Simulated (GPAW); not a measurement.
## BeTe: second-harmonic generation and kin

How strongly does BeTe double the frequency of light? The cell comes from an older database entry, whose edges can differ from later determinations, mostly by under a per cent.

Method: DFT, RPBE, plane-wave PAW (GPAW data sets), scalar-relativistic, independent-particle second-harmonic generation, in GPAW 26.7.0.

Report form: the programs' logs are mostly left out.

The database entry behind the starting cell differs from later determinations by our own check (an axis about 1.5 % short against later determinations), so it need not match the best structure at ambient conditions.

## 1. Set-up

It takes space group F-43m (No. 216, cubic). The conventional cell has a = 5.540 Å, b = 5.540 Å, c = 5.540 Å, α = 90.00°, β = 90.00°, γ = 90.00°. Nearest to Te lie 4 Be at 2.40 Å. Nearest to Be lie 4 Te at 2.40 Å. Farther neighbours and most contacts between anions are not listed.

Structure file:

```cif
data_structure
_symmetry_space_group_name_H-M 'P 1'
_symmetry_Int_Tables_number 1
_cell_length_a 3.9174
_cell_length_b 3.9174
_cell_length_c 3.9174
_cell_angle_alpha 60.000
_cell_angle_beta 60.000
_cell_angle_gamma 60.000
_cell_volume 42.51
loop_
_atom_site_label
_atom_site_type_symbol
_atom_site_fract_x
_atom_site_fract_y
_atom_site_fract_z
_atom_site_occupancy
Te1 Te 0.75000 0.75000 0.75000 1
Be2 Be 0.00000 0.00000 0.00000 1
```

## 2. Ground state

First the ground state: is it a metal or has it a gap?

This step: DFT, RPBE, plane-wave PAW (GPAW data sets), scalar-relativistic, ground state (GPAW 26.7.0).

File gs.py:

```python
from ase import Atoms
from ase.dft.bandgap import bandgap
from gpaw import GPAW, PW, FermiDirac

atoms = Atoms(['Te', 'Be'],
              cell=[[0.00000000, 2.77000000, 2.77000000],
                    [2.77000000, 0.00000000, 2.77000000],
                    [2.77000000, 2.77000000, 0.00000000]],
              scaled_positions=[[0.75000000, 0.75000000, 0.75000000],
                                [0.00000000, 0.00000000, 0.00000000]],
              pbc=[True, True, True])
atoms.calc = GPAW(mode=PW(400), xc='RPBE', kpts={'size': (7, 7, 7), 'gamma': True},
                  occupations=FermiDirac(0.05), maxiter=150, txt='gs.txt')
print('energy (eV)', atoms.get_potential_energy())
print('Fermi level (eV)', atoms.calc.get_fermi_level())
print('valence electrons', atoms.calc.get_number_of_electrons())
print('gap (eV)', bandgap(atoms.calc, output=None)[0])
print('direct gap (eV)', bandgap(atoms.calc, direct=True, output=None)[0])
atoms.calc.write('gs.gpw')
```

Command:

```console
$ OMP_NUM_THREADS=1 python gs.py
```

It took 3 s on 1 thread of Arm Neoverse V2, shared host; peak memory 0.12 GiB.

This step gave:

| Quantity | Value |
| --- | --- |
| energy | -6.940 eV |
| Fermi energy | 6.609 eV |
| gap on the k-mesh | 1.995 eV |
| direct gap on the mesh | 3.606 eV |
| electrons | 8 |

There is a gap, 2.00 eV on this mesh (points off the mesh can give less).

## 3. Momentum matrix elements

Second-order sums need momentum matrix elements between all pairs of bands on a mesh that isn't folded by the point group.

This step: DFT, RPBE, plane-wave PAW (GPAW data sets), scalar-relativistic, bands at fixed density, momentum matrix elements (GPAW 26.7.0).

File nlo.py:

```python
from ase.dft.bandgap import bandgap
from gpaw import GPAW, FermiDirac
from gpaw.nlopt.matrixel import make_nlodata

calc = GPAW('gs.gpw').fixed_density(kpts={'size': (16, 16, 16), 'gamma': True}, nbands=20, convergence={'bands': 14},
                                    occupations=FermiDirac(0.001), symmetry={'point_group': False, 'time_reversal': True}, txt='nlo.txt')
print('gap (eV)', bandgap(calc, output=None)[0])
print('direct gap (eV)', bandgap(calc, direct=True, output=None)[0])
calc.write('nlo.gpw', mode='all')
make_nlodata('nlo.gpw', ni=0, nf=14).write('mml.npz')
```

Command:

```console
$ OMP_NUM_THREADS=1 python nlo.py
```

It took 5.9 min on 1 thread; peak memory 1.1 GiB.

## 4. Second-harmonic generation

χ(2) couples two photons to one and vanishes in a crystal with a centre of inversion.

This step: DFT, RPBE, plane-wave PAW (GPAW data sets), scalar-relativistic, independent-particle second-harmonic generation (GPAW 26.7.0).

File shg.py:

```python
import numpy as np
from gpaw.mpi import world
from gpaw.nlopt.basic import NLOData
from gpaw.nlopt.shg import get_shg

nlodata = NLOData.load('mml.npz', comm=world)
w = np.linspace(0.05, 6, 121)
for pol in ['xyz']:
    x = get_shg(nlodata, freqs=w, eta=0.05, pol=pol, eshift=1.0, gauge='lg', out_name=f'shg_{pol}.npy')
    np.savetxt(f'shg_{pol}.txt', np.c_[w, x[1].real * 1e12, x[1].imag * 1e12], fmt='%.5g', header='eV, Re and Im chi(2) in pm/V')
```

Command:

```console
$ OMP_NUM_THREADS=1 python shg.py
```

It took 23 s on 1 thread; peak memory 0.11 GiB.

Read-outs, printed or worked out from the files:

* largest chi(2) component at low energy: 7.648 pm/V
* largest chi(2) at a resonance: 238.2 pm/V

Table of |χ(2)(−2ω;ω,ω)|, xyz by pump photon energy:

```csv
pump photon energy (eV),"|χ(2)(−2ω;ω,ω)|, xyz (pm/V)"
0.2,7.69
0.4,7.85
0.6,8.11
0.8,8.51
1.0,9.06
1.2,9.82
1.4,10.9
1.6,12.3
1.8,14.3
2.0,17.5
2.2,23.9
2.4,19.4
2.6,43.3
2.8,73.0
3.0,67.6
3.2,79.3
3.4,133
3.6,103
3.8,110
4.0,69.7
4.2,56.2
4.4,46.4
4.6,72.1
4.8,115
5.0,227
5.2,32.3
5.4,34.1
5.6,74.4
5.8,36.3
6.0,45.5
```

## 5. Outcome

| Property | Result |
| --- | --- |
| largest chi(2) component at low energy (second-harmonic generation, xyz, scissors 1 eV) | 7.65 pm/V |

In words: The largest component at low energy is 7.65 pm/V with a scissors shift of 1 eV; the highest resonance of the components run reaches 238 pm/V on the program's fine grid, a height that hangs on mesh and broadening. Heights and fine structure depend on the k-mesh and the broadening typed. These are independent-particle sums without local fields or excitons; the scissors shift is typed, and χ(2) falls as the gap grows. Spin-orbit coupling is left out although heavy atoms are present. Besides steps told in other documents, this task had 2 runs with a known fault of program or setting; those not told in a step above aren't shown.

[Machine, clock and banner lines and Python warnings are left out of the logs.]

[Logs are printed without paths, hosts, clocks, repeated set-up lines and the standing remarks that a program may print on its own settings, such as how far it seeks lower states.]

[Hosts, paths, dates, database ids (printed as entryN), source tags and the programs' standing remarks are cut or masked in the printed files.]
